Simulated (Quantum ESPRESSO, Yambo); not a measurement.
Two runs on AlN (P6_3mc).

The database entry behind the starting cell differs from later determinations by our own check (inner coordinate u about 0.002 short), so it need not match the best structure at ambient conditions.

It takes space group P6_3mc (No. 186, hexagonal). The conventional cell has a = 3.113 Å, b = 3.113 Å, c = 4.981 Å, α = 90.00°, β = 90.00°, γ = 120.00°. Nearest to Al lie 4 N at 1.89 Å. Nearest to N lie 4 Al at 1.89 Å. Farther neighbours and most contacts between anions are not listed.

```
Al N
1.0
     3.11300    0.00000    0.00000
    -1.55650    2.69594    0.00000
     0.00000    0.00000    4.98100
Al N
2 2
Cartesian
  0.0000 1.7973 0.0000
  1.5565 0.8986 2.4905
  0.0000 1.7973 1.8928
  1.5565 0.8986 4.3833
```

The cell and positions come from the Crystallography Open Database and are kept as given unless a step says otherwise.

The first (Yambo, G0W0 on PBE, norm-conserving files, 3×3×4 mesh, 209 bands, screening to 231.3 eV, Godby-Needs plasmon pole) moved the gap on the mesh from 4.22 eV to 5.60 eV.

**Question.** What gap does the second give (Yambo, G0W0 on PBE, norm-conserving files, 3×3×4 mesh, 501 bands, screening to 353.7 eV, Godby-Needs plasmon pole)?

5.65 eV, that is +0.05 eV from the first. More bands and a higher cutoff deepen the correlation part, unequally for the two edges.

In the G0W0 run levels were corrected at 1 k point alone, so a gap called «on the mesh» is the least over those, and an edge elsewhere would be missed.

The 3×3×4 mesh is coarse for this cell, which bears on the long-range parts of exchange and screening.

Wall times in the study that this comes from, which may hold more runs than are used here (PBE, AlN, 4 atoms, cutoff 72 Ry), all on 4 MPI ranks of Arm Neoverse V1, shared host:

| program | run | k-mesh | bands | screening cutoff | frequencies | wall time |
| --- | --- | --- | --- | --- | --- | --- |
| Quantum ESPRESSO's pw.x | SCF | 6×6×4 | – | – | – | 5.6 s |
| Quantum ESPRESSO's pw.x | states at fixed density | 3×3×4 | 501 | – | – | 86 s |

Each time is that of one step. Some steps read the files of earlier runs, which need not all be listed here.

[Paths, hosts, dates, memory and timing lines, banners, echoed tables and standing remarks are left out of the program output.]

[Logs are printed without paths, hosts, clocks, repeated set-up lines and the standing remarks that a program may print on its own settings, such as how far it seeks lower states.]

[Runs of the session that timed out or met a known fault of the program may be left out.]

[Hosts, paths, dates, database ids (printed as entryN), source tags and the programs' standing remarks are cut or masked in the printed files.]

[This study's Quantum ESPRESSO runs used version 7.5.]
